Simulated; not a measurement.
# Pb_Si (+1) in a 126-atom cell of Si3N4 (P6_3/m)

One charge state (+1) of a substitutional impurity in Si3N4 (P6_3/m), run in a cell of 126 host atoms with 1 Si taken out and 1 Pb put in.

Program: an electronic-structure code. Level of theory: plane-wave PAW DFT, PBEsol; relaxation and single points of a defect supercell at fixed charge in a uniform background. Results are calculated unless marked as measured.

**1. The structure**

The cell holds 126 atoms: 53 Si, 72 N and 1 Pb. Cell: a = 13.206 Å, b = 13.206 Å, c = 8.731 Å, α = 90.0°, β = 90.0°, γ = 120.0°. It derives from Si3N4 (space group P6_3/m). Nearest the centre at fractional (0.353, 0.473, 0.583): Pb44 at 0.00 Å, N62 at 1.73 Å, N113 at 1.74 Å, N71 at 1.74 Å, N67 at 1.74 Å, Si86 at 2.91 Å, Si2 at 2.91 Å, Si56 at 3.00 Å. The cell carries charge +1.

Known beforehand: the electronic dielectric constant, (4.29, 4.29, 4.37), and the static one, (8.29, 8.29, 8.25), from a response run on this crystal (DFPT, PBEsol) at that run's own cell.

The cell's shortest repeat is 8.7 Å.

Spin is on, and the cell's moment is fixed at 1 μB.

**2. Geometry, PBEsol**

Random displacements of about 0.05 Å break the site symmetry at the start, so that the relaxation can reach a distorted minimum if there is one. Forces are taken at one point at (¼, ¼, ¼). The cell holds 1 electron fewer than the neutral one, with a uniform background that keeps it neutral on the whole. The electron count is odd, so at least one spin is unpaired; this run locks the moment at 1 μB.

qp1_M1.relax/input.yaml reads:

```yaml
crystal:
  lattice:
    - [11.43668588, 6.60297367, 0.0]
    - [-11.43668588, 6.60297367, 0.0]
    - [0.0, 0.0, 8.73076733]
  atoms:
    - { symbol: Si, position: [0.01950046, 0.80655545, 0.25] }
    - { symbol: Si, position: [0.3528338, 0.47322211, 0.25] }
    - { symbol: Si, position: [0.68616713, 0.13988878, 0.25] }
    - { symbol: Si, position: [0.21294502, 0.01950046, 0.08333333] }
    - { symbol: Si, position: [0.54627835, 0.68616713, 0.08333333] }
    - { symbol: Si, position: [0.87961168, 0.3528338, 0.08333333] }
    - { symbol: Si, position: [0.13988878, 0.45372165, 0.08333333] }
    - { symbol: Si, position: [0.47322211, 0.12038832, 0.08333333] }
    - { symbol: Si, position: [0.80655545, 0.78705498, 0.08333333] }
    - { symbol: Si, position: [0.19344455, 0.21294502, 0.25] }
    - { symbol: Si, position: [0.52677789, 0.87961168, 0.25] }
    - { symbol: Si, position: [0.86011122, 0.54627835, 0.25] }
    - { symbol: Si, position: [0.12038832, 0.6471662, 0.25] }
    - { symbol: Si, position: [0.45372165, 0.31383287, 0.25] }
    - { symbol: Si, position: [0.78705498, 0.98049954, 0.25] }
    - { symbol: Si, position: [0.31383287, 0.86011122, 0.08333333] }
    - { symbol: Si, position: [0.6471662, 0.52677789, 0.08333333] }
    - { symbol: Si, position: [0.98049954, 0.19344455, 0.08333333] }
    - { symbol: "N", position: [0.0, 0.66666667, 0.25] }
    - { symbol: "N", position: [0.33333333, 0.33333333, 0.25] }
    - { symbol: "N", position: [0.66666667, 0.0, 0.25] }
    - { symbol: "N", position: [0.0, 0.33333333, 0.08333333] }
    - { symbol: "N", position: [0.33333333, 0.0, 0.08333333] }
    - { symbol: "N", position: [0.66666667, 0.66666667, 0.08333333] }
    - { symbol: "N", position: [0.21345843, 0.45653274, 0.25] }
    - { symbol: "N", position: [0.54679176, 0.12319941, 0.25] }
    - { symbol: "N", position: [0.8801251, 0.78986608, 0.25] }
    - { symbol: "N", position: [0.09025902, 0.8801251, 0.08333333] }
    - { symbol: "N", position: [0.42359235, 0.54679176, 0.08333333] }
    - { symbol: "N", position: [0.75692569, 0.21345843, 0.08333333] }
    - { symbol: "N", position: [0.12319941, 0.57640765, 0.08333333] }
    - { symbol: "N", position: [0.45653274, 0.24307431, 0.08333333] }
    - { symbol: "N", position: [0.78986608, 0.90974098, 0.08333333] }
    - { symbol: "N", position: [0.21013392, 0.09025902, 0.25] }
    - { symbol: "N", position: [0.54346726, 0.75692569, 0.25] }
    - { symbol: "N", position: [0.87680059, 0.42359235, 0.25] }
    - { symbol: "N", position: [0.1198749, 0.21013392, 0.08333333] }
    - { symbol: "N", position: [0.45320824, 0.87680059, 0.08333333] }
    - { symbol: "N", position: [0.78654157, 0.54346726, 0.08333333] }
    - { symbol: "N", position: [0.24307431, 0.78654157, 0.25] }
    - { symbol: "N", position: [0.57640765, 0.45320824, 0.25] }
    - { symbol: "N", position: [0.90974098, 0.1198749, 0.25] }
    - { symbol: Si, position: [0.01950046, 0.80655545, 0.58333333] }
    - { symbol: Pb, position: [0.3528338, 0.47322211, 0.58333333] }
    - { symbol: Si, position: [0.68616713, 0.13988878, 0.58333333] }
    - { symbol: Si, position: [0.21294502, 0.01950046, 0.41666667] }
    - { symbol: Si, position: [0.54627835, 0.68616713, 0.41666667] }
    - { symbol: Si, position: [0.87961168, 0.3528338, 0.41666667] }
    - { symbol: Si, position: [0.13988878, 0.45372165, 0.41666667] }
    - { symbol: Si, position: [0.47322211, 0.12038832, 0.41666667] }
    - { symbol: Si, position: [0.80655545, 0.78705498, 0.41666667] }
    - { symbol: Si, position: [0.19344455, 0.21294502, 0.58333333] }
    - { symbol: Si, position: [0.52677789, 0.87961168, 0.58333333] }
    - { symbol: Si, position: [0.86011122, 0.54627835, 0.58333333] }
    - { symbol: Si, position: [0.12038832, 0.6471662, 0.58333333] }
    - { symbol: Si, position: [0.45372165, 0.31383287, 0.58333333] }
    - { symbol: Si, position: [0.78705498, 0.98049954, 0.58333333] }
    - { symbol: Si, position: [0.31383287, 0.86011122, 0.41666667] }
    - { symbol: Si, position: [0.6471662, 0.52677789, 0.41666667] }
    - { symbol: Si, position: [0.98049954, 0.19344455, 0.41666667] }
    - { symbol: "N", position: [0.0, 0.66666667, 0.58333333] }
    - { symbol: "N", position: [0.33333333, 0.33333333, 0.58333333] }
    - { symbol: "N", position: [0.66666667, 0.0, 0.58333333] }
    - { symbol: "N", position: [0.0, 0.33333333, 0.41666667] }
    - { symbol: "N", position: [0.33333333, 0.0, 0.41666667] }
    - { symbol: "N", position: [0.66666667, 0.66666667, 0.41666667] }
    - { symbol: "N", position: [0.21345843, 0.45653274, 0.58333333] }
    - { symbol: "N", position: [0.54679176, 0.12319941, 0.58333333] }
    - { symbol: "N", position: [0.8801251, 0.78986608, 0.58333333] }
    - { symbol: "N", position: [0.09025902, 0.8801251, 0.41666667] }
    - { symbol: "N", position: [0.42359235, 0.54679176, 0.41666667] }
    - { symbol: "N", position: [0.75692569, 0.21345843, 0.41666667] }
    - { symbol: "N", position: [0.12319941, 0.57640765, 0.41666667] }
    - { symbol: "N", position: [0.45653274, 0.24307431, 0.41666667] }
    - { symbol: "N", position: [0.78986608, 0.90974098, 0.41666667] }
    - { symbol: "N", position: [0.21013392, 0.09025902, 0.58333333] }
    - { symbol: "N", position: [0.54346726, 0.75692569, 0.58333333] }
    - { symbol: "N", position: [0.87680059, 0.42359235, 0.58333333] }
    - { symbol: "N", position: [0.1198749, 0.21013392, 0.41666667] }
    - { symbol: "N", position: [0.45320824, 0.87680059, 0.41666667] }
    - { symbol: "N", position: [0.78654157, 0.54346726, 0.41666667] }
    - { symbol: "N", position: [0.24307431, 0.78654157, 0.58333333] }
    - { symbol: "N", position: [0.57640765, 0.45320824, 0.58333333] }
    - { symbol: "N", position: [0.90974098, 0.1198749, 0.58333333] }
    - { symbol: Si, position: [0.01950046, 0.80655545, 0.91666667] }
    - { symbol: Si, position: [0.3528338, 0.47322211, 0.91666667] }
    - { symbol: Si, position: [0.68616713, 0.13988878, 0.91666667] }
    - { symbol: Si, position: [0.21294502, 0.01950046, 0.75] }
    - { symbol: Si, position: [0.54627835, 0.68616713, 0.75] }
    - { symbol: Si, position: [0.87961168, 0.3528338, 0.75] }
    - { symbol: Si, position: [0.13988878, 0.45372165, 0.75] }
    - { symbol: Si, position: [0.47322211, 0.12038832, 0.75] }
    - { symbol: Si, position: [0.80655545, 0.78705498, 0.75] }
    - { symbol: Si, position: [0.19344455, 0.21294502, 0.91666667] }
    - { symbol: Si, position: [0.52677789, 0.87961168, 0.91666667] }
    - { symbol: Si, position: [0.86011122, 0.54627835, 0.91666667] }
    - { symbol: Si, position: [0.12038832, 0.6471662, 0.91666667] }
    - { symbol: Si, position: [0.45372165, 0.31383287, 0.91666667] }
    - { symbol: Si, position: [0.78705498, 0.98049954, 0.91666667] }
    - { symbol: Si, position: [0.31383287, 0.86011122, 0.75] }
    - { symbol: Si, position: [0.6471662, 0.52677789, 0.75] }
    - { symbol: Si, position: [0.98049954, 0.19344455, 0.75] }
    - { symbol: "N", position: [0.0, 0.66666667, 0.91666667] }
    - { symbol: "N", position: [0.33333333, 0.33333333, 0.91666667] }
    - { symbol: "N", position: [0.66666667, 0.0, 0.91666667] }
    - { symbol: "N", position: [0.0, 0.33333333, 0.75] }
    - { symbol: "N", position: [0.33333333, 0.0, 0.75] }
    - { symbol: "N", position: [0.66666667, 0.66666667, 0.75] }
    - { symbol: "N", position: [0.21345843, 0.45653274, 0.91666667] }
    - { symbol: "N", position: [0.54679176, 0.12319941, 0.91666667] }
    - { symbol: "N", position: [0.8801251, 0.78986608, 0.91666667] }
    - { symbol: "N", position: [0.09025902, 0.8801251, 0.75] }
    - { symbol: "N", position: [0.42359235, 0.54679176, 0.75] }
    - { symbol: "N", position: [0.75692569, 0.21345843, 0.75] }
    - { symbol: "N", position: [0.12319941, 0.57640765, 0.75] }
    - { symbol: "N", position: [0.45653274, 0.24307431, 0.75] }
    - { symbol: "N", position: [0.78986608, 0.90974098, 0.75] }
    - { symbol: "N", position: [0.21013392, 0.09025902, 0.91666667] }
    - { symbol: "N", position: [0.54346726, 0.75692569, 0.91666667] }
    - { symbol: "N", position: [0.87680059, 0.42359235, 0.91666667] }
    - { symbol: "N", position: [0.1198749, 0.21013392, 0.75] }
    - { symbol: "N", position: [0.45320824, 0.87680059, 0.75] }
    - { symbol: "N", position: [0.78654157, 0.54346726, 0.75] }
    - { symbol: "N", position: [0.24307431, 0.78654157, 0.91666667] }
    - { symbol: "N", position: [0.57640765, 0.45320824, 0.91666667] }
    - { symbol: "N", position: [0.90974098, 0.1198749, 0.91666667] }
  host:
    repeats: [1, 1, 3]
    atoms:
      - { symbol: Si, position: [0.01950046, 0.80655545, 0.75] }
      - { symbol: Si, position: [0.3528338, 0.47322211, 0.75] }
      # ... 40 more atoms of the perfect host
total_charge: 1
basis:
  ecutwfc: 420
  xc_grid: 2
hamiltonian:
  xc: pbesol
  pseudopotentials: { kind: paw, paw: { folder: soft_1 }, xc_functional: pbe }
kpoints:
  mp_grid: { grid: [1, 1, 1], shift: [0.25, 0.25, 0.25] }
magnetization:
  spin_polarized: true
  initial_magnetization: 1
  spin_locking: { lock_magnetization: hard }
scf:
  occupations: { method: fixed }
  max_iter: 100
output:
  forces: true
  charged_corrections:
    epsilon: [4.29, 4.29, 4.37]
    static_epsilon: [8.29, 8.29, 8.25]
    defect_position: [0.352834, 0.473222, 0.583333]
relax:
  f_tol: 0.02
  max_steps: 80
  random_displacement: { amplitude: 0.05, seed: 5518 }
checkpoint:
  write: "../qp1_M1.relax.run"
  compress: false
  write_wavefunctions: true
  write_every: 100000
```

Started as:

```sh
> dft run input.yaml --threads 4 --pin off --max-ram 15073MiB --backend cpu --events-out ev --progress --plain --runs-dir out
```

Numbers of over 12 decimals in the logs are rounded to 6 here.

The program printed:

```text
[... repeated set-up lines and file paths are left out, and long positions are rounded to six places ...]
Engine: dft, x86_64-unknown-linux-gnu
Pseudopotentials: kind: paw
Pseudopotential: Si, paw, valence charge 4, recommended cutoff 420 eV (normal), soft_1/Si.paw
Pseudopotential: N, paw, valence charge 5, recommended cutoff 420 eV (normal), soft_1/N.paw
Pseudopotential: Pb, paw, valence charge 14, recommended cutoff 420 eV (normal), soft_1/Pb.paw
Functional definition: PBEsol
  exchange = pbesol_x
  correlation = pbesol_c
Crystal: 126 atoms, lattice volume = 1318.628 Å³
Basis set: ecut = 420 eV, 25805 PW (Γ), exchange–correlation on 180×180×120 points (8 copies of the dense FFT grid, shifted against one another)
Bands: 419, of which v1, the nominal top of the filled ones, is band 293 counted from 1 (292 counted from 0)
Symmetry: 1 space group operations
k-points: 1
Non-local potential: Si, projectors of the file, l = 0: 2, l = 1: 2, l = 2: 1
Non-local potential: N, projectors of the file, l = 0: 2, l = 1: 2, l = 2: 1
Non-local potential: Pb, projectors of the file, l = 0: 2, l = 1: 2, l = 2: 2, l = 3: 1
PAW form: soft (Blöchl's): semilocal exchange-correlation on the pseudo side does not see the compensation charge
PAW frozen core: Si, regenerated for the run's functional, and the local potential with it (the file was generated under x = pbe(κ = 0.804, μ = 0.219515), c = pbe(β = 0.066725))
PAW frozen core: N, regenerated for the run's functional, and the local potential with it (the file was generated under x = pbe(κ = 0.804, μ = 0.219515), c = pbe(β = 0.066725))
PAW frozen core: Pb, regenerated for the run's functional, and the local potential with it (the file was generated under x = pbe(κ = 0.804, μ = 0.219515), c = pbe(β = 0.066725))
PAW one-centre angular grid: Si, 110 points (default); XC on 64 Gauss nodes
PAW one-centre angular grid: N, 110 points (default); XC on 64 Gauss nodes
PAW one-centre angular grid: Pb, 590 points (default); XC on 64 Gauss nodes
Initial density: superposition of atomic densities (chi_scale 0.1, normalization cell, long waves kept (reshape's long-wave potential 0.16 eV rms))
Starting moments: Σ|m| = 1 μB on 126 of 126 sites
Initial wavefunctions: pseudopotential atomic-orbital guess
Functional: x = pbesol(κ = 0.804, μ = 0.123457), c = pbesol(β = 0.046)
SCF iter   1: F=—  HF=-72188.397885 eV  |F-HF|=—  |Δ(HF+E_count)|=         —  Δρ=7.55e-2 (↑7.55e-2 ↓7.50e-2)  dr2=3.14e2  dr2_m=1.04e-1  M=1.000 μB ∫|m|=1.036 μB  β_m=0.30  ethr=3.10e-3  ⟨swp⟩=7.0  Hψ=3524  notcnv=0  defer=242
preconditioner: auto → Resta (q_TF=auto, 2.383 Å⁻¹)  ε∞=3.6  [insulator: Δε(μ)=0.074 eV  Ē_g=15.483 eV  n_scr=282 (ndim 8)  ℏωp=24.7 eV  f_vac=0.010  ε∞_Penn≈3.6]
spin=Collinear: Resta preconditioning applied to the charge; magnetization (m = ρ↑ − ρ↓) channel mixes plain (no charge-response kernel on spin).
SCF iter   2: F=—  HF=-72112.212832 eV  |F-HF|=—  |Δ(HF+E_count)|=    7.62e1  Δρ=3.85e-2 (↑3.85e-2 ↓3.84e-2)  dr2=7.96e1  dr2_m=5.31e-2  M=1.000 μB ∫|m|=1.043 μB  β_m=0.44  ethr=3.10e-3  ⟨swp⟩=4.0  Hψ=1823  notcnv=0  defer=245
SCF iter   3: F=—  HF=-72090.063495 eV  |F-HF|=—  |Δ(HF+E_count)|=    2.21e1  Δρ=1.65e-2 (↑1.43e-2 ↓1.65e-2)  dr2=9.32e0  dr2_m=1.39e-1  M=1.000 μB ∫|m|=1.109 μB  β_m=0.55  ethr=3.10e-3  ⟨swp⟩=6.0  Hψ=1429  notcnv=0  defer=246
SCF iter   4: F=—  HF=-72089.199919 eV  |F-HF|=—  |Δ(HF+E_count)|=   8.64e-1  Δρ=1.01e-2 (↑7.17e-3 ↓1.01e-2)  dr2=4.00e0  dr2_m=1.06e-1  M=1.000 μB ∫|m|=1.233 μB  β_m=0.59  ethr=1.59e-3  ⟨swp⟩=5.5  Hψ=1407  notcnv=0  defer=247
SCF iter   5: F=—  HF=-72088.980998 eV  |F-HF|=—  |Δ(HF+E_count)|=   2.19e-1  Δρ=7.07e-3 (↑2.01e-3 ↓7.07e-3)  dr2=2.07e0  dr2_m=1.13e-1  M=1.000 μB ∫|m|=1.194 μB  β_m=0.47  ethr=6.83e-4  ⟨swp⟩=4.5  Hψ=1140  notcnv=0  defer=249
[...]
Magnetization: 1.0000 μB (293.0000 up, 292.0000 down)
Absolute magnetization: 1.0856 μB (∫|ρ↑−ρ↓|, with the PAW one-centre terms)
Spin contamination: 0.0003 ħ² per cell (⟨S²⟩ above its minimum at these occupations)
Per-site moments (μB) at R_I (Å): [(-7.66155501500804e-5, 0.712425), (-6.430671712742117e-5, 0.694635), (-7.838179833847101e-5, 0.710704), [... 123 left out ...]
Free energy (F): -72101.084960 eV
Harris-Foulkes:  -72101.084960 eV  (|F-HF|=7.17e-9)
Internal energy: -72101.084960 eV  (E = F + TS)
E sigma→0 (E₀):  -72101.084960 eV
Fermi energy:    8.022216 (↑ 8.012447, ↓ 8.022216) eV
--- Per-component energies (eV) ---
  E_band       = 485.595711
  E_kinetic    = 12208.527673
  E_local      = -19486.743501  (includes V_loc(G=0)·N_el)
  E_nonlocal   = 3968.780434
  E_hartree    = 6946.513214
  E_xc         = -7513.353257
  E_vxc        = -8210.956160  (∫ρ·V_xc dr)
  E_paw        = -45553.684746  (= ΣΔE_a)
  E_vpaw       = -1887.106599  (= ΣTr[D̂ρ^β])
  E_aug_tail   = 0.064703  (compensation charges beyond the density's cutoff)
  E_ewald      = -22674.947482
  E_core_change = 3.758002  (= ΣΔE_core)
  E_smearing   = -0.000000  (= −TS)
  E_closure    = -0.000000  (closes the sum)
  E_deformation_potential = 16.461707  (in the stress; not in F)
  Σ components = -72101.084960   (vs F -72101.084960, Δ=0.00e0)
--- Forces (eV/Å), atoms counted from 1 ---
  atom   1  Si     0.00046390     0.01163100    -0.00241353
  atom   2  Si    -0.00152263     0.00042466     0.00720317
  [... 41 atoms left out ...]
  atom  44  Pb     0.01122444     0.00995740     0.00544808
  [... 2 atoms left out ...]
  atom  47  Si    -0.00863607    -0.00446659     0.00900020
  [... 4 atoms left out ...]
  atom  52  Si     0.00525175    -0.00985023    -0.00054646
  [... 3 atoms left out ...]
  atom  56  Si     0.00242122    -0.00947314    -0.00283968
  [... 5 atoms left out ...]
  atom  62  N     -0.00242249     0.00294181    -0.00026595
  [... 4 atoms left out ...]
  atom  67  N     -0.01030260     0.00206466    -0.00042932
  [... 3 atoms left out ...]
  atom  71  N     -0.00040597     0.00071646     0.00190842
  [... 14 atoms left out ...]
  atom  86  Si    -0.00385050     0.00152188    -0.01142140
  [... 26 atoms left out ...]
  atom 113  N     -0.00059494     0.00043901    -0.00378026
  [... 13 atoms left out ...]
  max |Σ_I F_I| component: 1.61e-5 eV/Å
--- Charged-cell corrections in eV (Makov–Payne, q = +1.000 e, ε = [8.290, 8.290, 8.250]) ---
  F (periodic)     = -72101.084960  (uncorrected; the corrections below are reported, never added to it)
  E_corr1          = +0.218289  (monopole, q²α_M/2ε̄L, of the cell on which ε is isotropic)
  F Makov-Payne    = -72100.866671  (F + E_corr1; no measured alignment; for a localised charge, not one spread in a band: unchecked)
  no potential alignment in this run, which stands beside a crystal: run the host's input off dft write-host-input, and read the two finished runs by dft place-levels (neither reads a slab, a wire or a sheet, whose cell leaves a vacuum)
--- Band table (eV) ---
  k-point 0 ↑: bands = ["-9.7174", "-9.5578", "-9.5484", "-9.2691", [... 411 left out ...] "17.3213", "17.3408", "17.3896", "17.4086"]
  k-point 0 ↓: bands = ["-9.7059", "-9.5459", "-9.5362", "-9.2602", [... 411 left out ...] "17.3267", "17.3469", "17.3959", "17.4141"]
--- Relaxed structure (6 steps of the walk, 6 accepted, 0 SCFs on fresh bases) ---
  F+E_penalty+E_count = -72101.08496019 eV   max|allowed force component| = 1.325e-2 eV/Å
  atoms:
    - { symbol: Si, position: [0.019205, 0.805701, 0.249124] }
    - { symbol: Si, position: [0.352055, 0.475652, 0.243999] }
    [... 41 atoms left out ...]
    - { symbol: Pb, position: [0.360571, 0.474080, 0.583869] }
    [... 2 atoms left out ...]
    - { symbol: Si, position: [0.556196, 0.696091, 0.411826] }
    [... 4 atoms left out ...]
    - { symbol: Si, position: [0.185802, 0.200183, 0.583843] }
    [... 3 atoms left out ...]
    - { symbol: Si, position: [0.458241, 0.306973, 0.583845] }
    [... 5 atoms left out ...]
    - { symbol: N, position: [0.328846, 0.305773, 0.583736] }
    [... 4 atoms left out ...]
    - { symbol: N, position: [0.193472, 0.450294, 0.583872] }
    [... 3 atoms left out ...]
    - { symbol: N, position: [0.435647, 0.562075, 0.387716] }
    [... 14 atoms left out ...]
    - { symbol: Si, position: [0.352015, 0.475678, 0.923557] }
    [... 26 atoms left out ...]
    - { symbol: N, position: [0.435548, 0.562173, 0.779909] }
    [... 13 atoms left out ...]
[key lines of the parts left out:]
SCF converged after 9 iterations
```

Elapsed: 5.2 min, on 4 threads of Intel Xeon Platinum 8559C (Emerald Rapids), shared host; peak memory 5.7 GiB; 20 min of CPU time.

The steps of the relaxation:

```csv
step,energy less that of the first step (eV),largest force component (eV/Å)
1,0.0000,19.3003
2,-8.9474,5.9285
3,-12.2281,0.5105
4,-12.3194,0.1190
5,-12.3239,0.0614
6,-12.3242,0.0133
```

The atoms that moved most (Å, from the sites as typed, ahead of the random displacement, the mean shift of all atoms taken out):

```csv
atom,dx,dy,dz,length
N62,0.263,-0.208,-0.001,0.335
N113,-0.040,0.184,0.257,0.319
N71,-0.037,0.184,-0.257,0.319
N67,-0.158,-0.169,0.000,0.231
N76,0.032,-0.140,0.000,0.143
Si52,0.058,-0.131,0.000,0.143
Si47,-0.001,0.135,-0.047,0.143
N119,0.005,0.139,0.031,0.142
```

The largest force component ends at 0.0133 eV/Å, within the tolerance of 0.02 eV/Å. The energy fell by 12.32 eV, counted from the randomly displaced start.

Neighbours of Pb44 at the end:

| atom | distance (Å) |
| --- | --- |
| N113 | 2.028 |
| N71 | 2.028 |
| N62 | 2.046 |
| N67 | 2.068 |
| N83 | 2.938 |
| Si86 | 2.968 |
| Si2 | 2.970 |
| Si56 | 3.063 |

(Continued in part 2 of 2.)

[Logs are printed without paths, hosts, clocks, repeated set-up lines and the standing remarks that a program may print on its own settings, such as how far it seeks lower states.]

[Hosts, paths, dates, database ids (printed as entryN), source tags and the programs' standing remarks are cut or masked in the printed files.]

[A defect's name tells the site on which it was built; relaxed atoms can leave that site.]

[For some hosts the program warned that the k-mesh of the response run may be too coarse for force constants and the static dielectric constant; such warnings are not shown here.]
